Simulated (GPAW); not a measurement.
**CdSe: what the settings do to the optical spectrum**

Settings are changed, step by step, from a base run on CdSe.

Program: GPAW 26.7.0. Level of theory: DFT, PBE, plane-wave PAW (GPAW data sets), scalar-relativistic, RPA, optical limit. Results are calculated unless marked as measured.

**1. The structure**

The structure is cubic, space group F-43m (No. 216). The conventional cell has a = 6.141 Å, b = 6.141 Å, c = 6.141 Å, α = 90.00°, β = 90.00°, γ = 90.00°. Nearest to Cd lie 4 Se at 2.66 Å. Se has 4 Cd at 2.66 Å nearest. Farther neighbours and most contacts between anions are not listed.

**2. Ground state**

The self-consistent density comes first; it also tells whether there is a gap, which decides the occupations and the need for a Drude term.

This step: DFT, PBE, plane-wave PAW (GPAW data sets), scalar-relativistic, ground state (GPAW 26.7.0).

Contents of gs.py:

```python
from ase import Atoms
from ase.dft.bandgap import bandgap
from gpaw import GPAW, PW, FermiDirac

atoms = Atoms(['Cd', 'Se'],
              cell=[[0.000000000000, 3.070271198600, 3.070271198600],
                    [3.070271198600, 0.000000000000, 3.070271198600],
                    [3.070271198600, 3.070271198600, 0.000000000000]],
              scaled_positions=[[0.000000000000, 0.000000000000, 0.000000000000],
                                [0.250000000000, 0.250000000000, 0.250000000000]],
              pbc=[True, True, True])
atoms.calc = GPAW(mode=PW(500), xc='PBE', kpts={'size': (6, 6, 6), 'gamma': True},
                  occupations=FermiDirac(0.05), maxiter=150, txt='gs.txt')
print('energy (eV)', atoms.get_potential_energy())
print('Fermi level (eV)', atoms.calc.get_fermi_level())
print('valence electrons', atoms.calc.get_number_of_electrons())
print('gap (eV)', bandgap(atoms.calc, output=None)[0])
print('direct gap (eV)', bandgap(atoms.calc, direct=True, output=None)[0])
atoms.calc.write('gs.gpw')
```

Started as:

```sh
$ OMP_NUM_THREADS=1 python gs.py
```

Numbers of over 12 decimals in the logs are rounded to 6 here.

The log of the run:

```text
__  _  _
 | _ |_)|_||  |
 |__||  | ||/\| - 26.7.0

Versions:
  Python: 3.12.14
  ASE:    3.29.0
  Numpy:  2.5.5
  Scipy:  1.18.1
  Libxc:  7.0.0

Input parameters:
  mode=PW(ecut=500.0),
  kpts=MonkhorstPack(size=(6, 6, 6), gamma=True),
  maxiter=150,
  occupations=Occupations(name='fermi-dirac', width=0.05, fixmagmom=False),
  xc=XC(name='PBE')

Diagonalizing LCAO Hamiltonian
Converting LCAO to pw mode

            Se
[...]
|          1 |        -4.465 |     2.000 |
|          2 |        -4.465 |     2.000 |
[...]
|         11 |         9.246 |     0.000 |
|         12 |         9.246 |     0.000 |

Gap: 0.543 eV
Transition (v -> c):
  (s=0, k=0, n=8, [0.00, 0.00, 0.00]) -> (s=0, k=0, n=9, [0.00, 0.00, 0.00])
No difference between direct/indirect transitions

--- standard output ---
energy (eV) -5.676399
Fermi level (eV) 3.638437
valence electrons 18.0
gap (eV) 0.542976
direct gap (eV) 0.542976
[key lines of the parts left out:]
Converged in 8 steps
Free energy:      -5.676423
dipole moment: (-23.398415, -23.398415, -23.398415)  # |e|*Ang
```

Elapsed: 5.4 s, on 1 thread of Intel Xeon Platinum 8488C (Sapphire Rapids), shared host; peak memory 0.15 GiB.

This step gave:

```
energy                 : -5.676 eV
Fermi energy           : 3.638 eV
gap on the k-mesh      : 0.5430 eV
direct gap on the mesh : 0.5430 eV
electrons              : 18
```

There is a gap, 0.54 eV on this mesh (points off the mesh can give less), so no carriers' term is needed.

**3. Bands for the response**

The response needs many more empty bands than the density does.

This step: DFT, PBE, plane-wave PAW (GPAW data sets), scalar-relativistic, bands at fixed density (GPAW 26.7.0).

Contents of nscf.py:

```python
from ase.dft.bandgap import bandgap
from gpaw import GPAW, FermiDirac

calc = GPAW('gs.gpw').fixed_density(kpts={'size': (10, 10, 10), 'gamma': True}, nbands=43, convergence={'bands': 37},
                                    occupations=FermiDirac(0.001), txt='nscf.txt')
print('gap (eV)', bandgap(calc, output=None)[0])
print('direct gap (eV)', bandgap(calc, direct=True, output=None)[0])
print('top band over the Fermi level (eV)', min(calc.get_eigenvalues(kpt=k)[36] for k in range(len(calc.get_ibz_k_points()))) - calc.get_fermi_level())
calc.write('full.gpw', mode='all')
```

Started as:

```sh
$ OMP_NUM_THREADS=1 python nscf.py
```

The log of the run:

```text
Diagonalizing LCAO Hamiltonian
Converting LCAO to pw mode
convergence criteria:
- Maximum integral of absolute [eigenst]ate change: 4e-08 eV^2 / valence electron
maximum number of iterations: 150

SCF iterations
|iter     |      energy | eigst |  dens |
|iter:   1||             | +3.62 |       |
|iter:   2||             | +2.15 |       |
|iter:   3||             | +1.16 |       |
[...]
|iter:  14||             | -6.60 |       |
|iter:  15||             | -7.10 |       |
|iter:  16||             | -7.61c|       |
SCF steps: 16
  __  _  _
 | _ |_)|_||  |
 |__||  | ||/\| - 26.7.0

Versions:
  Python: 3.12.14
  ASE:    3.29.0
  Numpy:  2.5.5
  Scipy:  1.18.1
  Libxc:  7.0.0

Input parameters:
  mode=PW(ecut=500.0),
  convergence={'bands': 37},
  gpts=array([24, 24, 24]),
  kpts=MonkhorstPack(size=(10, 10, 10), gamma=True),
  maxiter=150,
  nbands=43,
  occupations=Occupations(name='fermi-dirac', width=0.001, fixmagmom=False),
  parallel={},
  xc=XC(name='PBE')

--- standard output ---
gap (eV) 0.542976
direct gap (eV) 0.542976
top band over the Fermi level (eV) 30.907887
```

It took 62 s on 1 thread; peak memory 0.21 GiB.

**4. Dielectric function, RPA**

Local fields let the induced charge screen the field inside the cell, which as a rule lowers ε, most along directions where the density is uneven.

This step: DFT, PBE, plane-wave PAW (GPAW data sets), scalar-relativistic, RPA, optical limit (GPAW 26.7.0).

Contents of df.py:

```python
from gpaw.response.df import DielectricFunction

df = DielectricFunction('full.gpw', frequencies={'type': 'nonlinear', 'domega0': 0.03, 'omega2': 8},
                        ecut=50,
                        eta=0.15,
                        nbands=37,
                        txt='df.txt')
for direction in ['x']:
    df.get_dielectric_function(xc='RPA', direction=direction, filename=f'df_{direction}.csv')
```

Started as:

```sh
$ OMP_NUM_THREADS=1 python df.py
```

The log of the run:

```text
Using integrator: PointIntegrator
NonLinearFrequencyDescriptor(from 0.000 to 46.548 eV, 456 points)
Nonperiodic BCs:  [False False False]
Using integrator: PointIntegrator
NonLinearFrequencyDescriptor(from 0.000 to 46.548 eV, 456 points)
Nonperiodic BCs:  [False False False]

Calculating chi0 body with:
    Ground state adapter containing:
    Number of spins: 1
    Number of kpoints: 1000
    Number of irreducible kpoints: 47
    Number of completely occupied states: 9
    Number of partially occupied states: 9

    Linear response parametrization:
    q_c: [0.0, 0.0, 0.0]
[...]
Calculating chi0 optical extensions with:
    Ground state adapter containing:
    Number of spins: 1
    Number of kpoints: 1000
    Number of irreducible kpoints: 47
    Number of completely occupied states: 9
    Number of partially occupied states: 9

    Linear response parametrization:
    Number of frequency points: 456
    Planewave cutoff: 50.0
    Number of bands: 37
    Number of planewaves: 59
    Broadening (eta): 0.15
Integrating chi0 head and wings.

Symmetries of q_c:
    Direct symmetries (Uq -> q): 24
    Indirect symmetries (TUq -> q): 24
In total 48 allowed symmetries.

47 groups of equivalent kpoints. 95.3% reduction.

Integral kind: spectral function wings
```

Elapsed: 10 s, on 1 thread; peak memory 0.3 GiB.

Read-outs, printed or worked out from the files:

| Item | Value |
| --- | --- |
| electronic dielectric constant ε∞, mean over x, y and z (by symmetry where fewer were run) | 9.450 |

The Im ε, E ∥ x has structure finer than the step of the table below, so its rows give means over 0.25 eV, whole bins alone (the curve runs from 0 to 14.0 eV). Peaks (eV: height): 0.556: 5.02, 1.417: 3.46, 2.819: 4.96, 3.594: 6.11, 5.221: 7.30, 7.153: 5.56.

Sum at mesh points, not converged in k; values under the direct gap are tails of Lorentzian lines. Table of Im ε, E ∥ x by photon energy; means over each step:

```
photon energy (eV)  Im ε, E ∥ x
              0.25         1.07
              0.50         4.06
              0.75         2.18
              1.00         1.03
              1.25         2.06
              1.50         2.74
              1.75         1.99
              2.00         2.32
              2.25         2.69
              2.50         3.00
              2.75         4.55
              3.00         4.29
              3.25         5.10
              3.50         5.99
              3.75         5.32
              4.00         4.45
              4.25         4.69
              4.50         4.99
              4.75         4.71
              5.00         5.96
              5.25         7.22
              5.50         6.93
              5.75         6.23
              6.00         4.91
              6.25         3.76
              6.50         3.91
              6.75         4.98
              7.00         5.24
              7.25         5.16
              7.50         4.40
              7.75         4.63
              8.00         3.93
              8.25         2.96
              8.50         2.67
              8.75         2.26
              9.00         1.88
              9.25         1.62
              9.50         1.52
              9.75         1.46
             10.00         1.32
             10.25         1.29
             10.50         1.36
             10.75         1.27
             11.00         1.16
             11.25         1.23
             11.50         1.21
             11.75         1.03
             12.00        0.921
             12.25        0.841
             12.50        0.838
             12.75        0.713
             13.00        0.742
             13.25        0.748
             13.50        0.705
             13.75        0.771
```

**5. Scissors of 0.4 eV**

A scissors shift moves all empty bands up rigidly, as a cheap stand-in for the quasiparticle correction.

Edit df.py of step 4 so:

```diff
@@ -6,2 +6,3 @@
                         nbands=37,
+                        eshift=0.4,
                         txt='df.txt')
```

Started as:

```sh
$ OMP_NUM_THREADS=1 python df.py
```

The log of the run:

```text
Using integrator: PointIntegrator
NonLinearFrequencyDescriptor(from 0.000 to 46.548 eV, 456 points)
Nonperiodic BCs:  [False False False]
Using integrator: PointIntegrator
NonLinearFrequencyDescriptor(from 0.000 to 46.548 eV, 456 points)
Nonperiodic BCs:  [False False False]

Calculating chi0 body with:
    Ground state adapter containing:
    Number of spins: 1
    Number of kpoints: 1000
    Number of irreducible kpoints: 47
    Number of completely occupied states: 9
    Number of partially occupied states: 9

    Linear response parametrization:
    q_c: [0.0, 0.0, 0.0]
[...]
Calculating chi0 optical extensions with:
    Ground state adapter containing:
    Number of spins: 1
    Number of kpoints: 1000
    Number of irreducible kpoints: 47
    Number of completely occupied states: 9
    Number of partially occupied states: 9

    Linear response parametrization:
    Number of frequency points: 456
    Planewave cutoff: 50.0
    Number of bands: 37
    Number of planewaves: 59
    Broadening (eta): 0.15
Integrating chi0 head and wings.

Symmetries of q_c:
    Direct symmetries (Uq -> q): 24
    Indirect symmetries (TUq -> q): 24
In total 48 allowed symmetries.

47 groups of equivalent kpoints. 95.3% reduction.

Integral kind: spectral function wings
```

Wall time 10 s (1 thread); peak memory 0.3 GiB.

This step gave:

| Quantity | Value |
| --- | --- |
| electronic dielectric constant ε∞, mean over x, y and z (by symmetry where fewer were run) | 7.851 |

The Im ε has structure finer than the step of the table below, so its rows give means over 0.5 eV, whole bins alone (the curve runs from 0 to 14.0 eV). Peaks (eV: height): base run 0.56: 5.02, 1.42: 3.46, 2.82: 4.96, 3.59: 6.11, 5.22: 7.30, 7.15: 5.56; scissors of 0.4 eV 0.94: 5.19, 1.80: 3.53, 3.22: 4.99, 4.02: 6.13, 5.61: 7.31, 7.55: 5.58.

The runs together. Im ε against photon energy; means over each step:

```
photon energy (eV)  base run  scissors of 0.4 eV
               0.5      3.13               0.702
               1.0      1.25                3.26
               1.5      2.51                1.49
               2.0      2.30                2.45
               2.5      3.28                2.49
               3.0      4.47                3.70
               3.5      5.86                4.65
               4.0      4.56                5.74
               4.5      4.93                4.58
               5.0      5.95                4.88
               5.5      6.94                6.50
               6.0      4.90                6.69
               6.5      4.06                4.46
               7.0      5.25                4.38
               7.5      4.57                5.24
               8.0      3.91                4.54
               8.5      2.63                3.56
               9.0      1.89                2.51
               9.5      1.53                1.79
              10.0      1.33                1.51
              10.5      1.34                1.32
              11.0      1.19                1.33
              11.5      1.19                1.20
              12.0     0.919                1.14
              12.5     0.810               0.893
              13.0     0.736               0.788
              13.5     0.721               0.749
```

ε∞ goes from 9.45 to 7.85, at about the same cost with the bands' step included (this step alone took 10 s, against 10 s).

**6. Scissors of 0.8 eV**

The gap is opened by hand; the transitions move up and the static response falls.

Edit df.py of step 5 so:

```diff
@@ -6,3 +6,3 @@
                         nbands=37,
-                        eshift=0.4,
+                        eshift=0.8,
                         txt='df.txt')
```

Started as:

```sh
$ OMP_NUM_THREADS=1 python df.py
```

The log of the run:

```text
Using integrator: PointIntegrator
NonLinearFrequencyDescriptor(from 0.000 to 46.548 eV, 456 points)
Nonperiodic BCs:  [False False False]
Using integrator: PointIntegrator
NonLinearFrequencyDescriptor(from 0.000 to 46.548 eV, 456 points)
Nonperiodic BCs:  [False False False]

Calculating chi0 body with:
    Ground state adapter containing:
    Number of spins: 1
    Number of kpoints: 1000
    Number of irreducible kpoints: 47
    Number of completely occupied states: 9
    Number of partially occupied states: 9

    Linear response parametrization:
    q_c: [0.0, 0.0, 0.0]
[...]
Calculating chi0 optical extensions with:
    Ground state adapter containing:
    Number of spins: 1
    Number of kpoints: 1000
    Number of irreducible kpoints: 47
    Number of completely occupied states: 9
    Number of partially occupied states: 9

    Linear response parametrization:
    Number of frequency points: 456
    Planewave cutoff: 50.0
    Number of bands: 37
    Number of planewaves: 59
    Broadening (eta): 0.15
Integrating chi0 head and wings.

Symmetries of q_c:
    Direct symmetries (Uq -> q): 24
    Indirect symmetries (TUq -> q): 24
In total 48 allowed symmetries.

47 groups of equivalent kpoints. 95.3% reduction.

Integral kind: spectral function wings
```

The job ended after 11 s (1 thread; peak memory 0.3 GiB).

Read-outs, printed or worked out from the files:

* electronic dielectric constant ε∞, mean over x, y and z (by symmetry where fewer were run): 6.952
* main peak of Im epsilon, first axis: 6.032 eV

The Im ε has structure finer than the step of the table below, so its rows give means over 0.5 eV, whole bins alone (the curve runs from 0 to 14.0 eV). Peaks (eV: height): base run 0.56: 5.02, 1.42: 3.46, 2.82: 4.96, 3.59: 6.11, 5.22: 7.30, 7.15: 5.56; scissors of 0.8 eV 1.35: 5.20, 2.21: 3.54, 4.42: 6.14, 6.02: 7.35, 7.97: 5.61.

The runs together. Im ε against photon energy; means over each step:

```
photon energy (eV)  base run  scissors of 0.8 eV
               0.5      3.13               0.180
               1.0      1.25                1.27
               1.5      2.51                2.95
               2.0      2.30                1.95
               2.5      3.28                2.22
               3.0      4.47                2.64
               3.5      5.86                4.06
               4.0      4.56                4.95
               4.5      4.93                5.50
               5.0      5.95                4.64
               5.5      6.94                4.91
               6.0      4.90                6.91
               6.5      4.06                6.36
               7.0      5.25                4.11
               7.5      4.57                4.71
               8.0      3.91                5.14
               8.5      2.63                4.54
               9.0      1.89                3.23
               9.5      1.53                2.38
              10.0      1.33                1.71
              10.5      1.34                1.49
              11.0      1.19                1.32
              11.5      1.19                1.31
              12.0     0.919                1.22
              12.5     0.810                1.09
              13.0     0.736               0.881
              13.5     0.721               0.764
```

ε∞ goes from 9.45 to 6.95, at about the same cost with the bands' step included (this step alone took 11 s, against 10 s).

**7. Scissors of 1.2 eV**

Edit df.py of step 6 so:

```diff
@@ -6,3 +6,3 @@
                         nbands=37,
-                        eshift=0.8,
+                        eshift=1.2,
                         txt='df.txt')
```

Started as:

```sh
$ OMP_NUM_THREADS=1 python df.py
```

The log of the run:

```text
Using integrator: PointIntegrator
NonLinearFrequencyDescriptor(from 0.000 to 46.548 eV, 456 points)
Nonperiodic BCs:  [False False False]
Using integrator: PointIntegrator
NonLinearFrequencyDescriptor(from 0.000 to 46.548 eV, 456 points)
Nonperiodic BCs:  [False False False]

Calculating chi0 body with:
    Ground state adapter containing:
    Number of spins: 1
    Number of kpoints: 1000
    Number of irreducible kpoints: 47
    Number of completely occupied states: 9
    Number of partially occupied states: 9

    Linear response parametrization:
    q_c: [0.0, 0.0, 0.0]
[...]
Calculating chi0 optical extensions with:
    Ground state adapter containing:
    Number of spins: 1
    Number of kpoints: 1000
    Number of irreducible kpoints: 47
    Number of completely occupied states: 9
    Number of partially occupied states: 9

    Linear response parametrization:
    Number of frequency points: 456
    Planewave cutoff: 50.0
    Number of bands: 37
    Number of planewaves: 59
    Broadening (eta): 0.15
Integrating chi0 head and wings.

Symmetries of q_c:
    Direct symmetries (Uq -> q): 24
    Indirect symmetries (TUq -> q): 24
In total 48 allowed symmetries.

47 groups of equivalent kpoints. 95.3% reduction.

Integral kind: spectral function wings
```

The job ended after 15 s (1 thread; peak memory 0.3 GiB).

Numbers from this step:

```
electronic dielectric constant ε∞, mean over x, y and z (by symmetry where fewer were run) : 6.339
main peak of Im epsilon, first axis                                                        : 6.436 eV
```

The Im ε has structure finer than the step of the table below, so its rows give means over 0.5 eV, whole bins alone (the curve runs from 0 to 14.0 eV). Peaks (eV: height): base run 0.56: 5.02, 1.42: 3.46, 2.82: 4.96, 3.59: 6.11, 5.22: 7.30, 7.15: 5.56; scissors of 1.2 eV 1.73: 5.15, 2.62: 3.49, 4.02: 5.01, 4.79: 6.16, 6.44: 7.34, 8.39: 5.60.

The runs together. The Im ε by photon energy; means over each step:

```
photon energy (eV)  base run  scissors of 1.2 eV
               0.5      3.13              0.0833
               1.0      1.25               0.277
               1.5      2.51                2.14
               2.0      2.30                2.24
               2.5      3.28                2.31
               3.0      4.47                2.15
               3.5      5.86                2.75
               4.0      4.56                4.36
               4.5      4.93                5.30
               5.0      5.95                5.22
               5.5      6.94                4.75
               6.0      4.90                5.12
               6.5      4.06                7.11
               7.0      5.25                5.97
               7.5      4.57                3.91
               8.0      3.91                4.99
               8.5      2.63                4.99
               9.0      1.89                4.47
               9.5      1.53                3.00
              10.0      1.33                2.23
              10.5      1.34                1.64
              11.0      1.19                1.46
              11.5      1.19                1.34
              12.0     0.919                1.27
              12.5     0.810                1.24
              13.0     0.736                1.04
              13.5     0.721               0.871
```

ε∞ goes from 9.45 to 6.34, at about the same cost with the bands' step included (this step alone took 15 s, against 10 s).

(Continued in part 2 of 2.)

[Machine, clock and banner lines and Python warnings are left out of the logs.]

[Logs are printed without paths, hosts, clocks, repeated set-up lines and the standing remarks that a program may print on its own settings, such as how far it seeks lower states.]

[Hosts, paths, dates, database ids (printed as entryN), source tags and the programs' standing remarks are cut or masked in the printed files.]
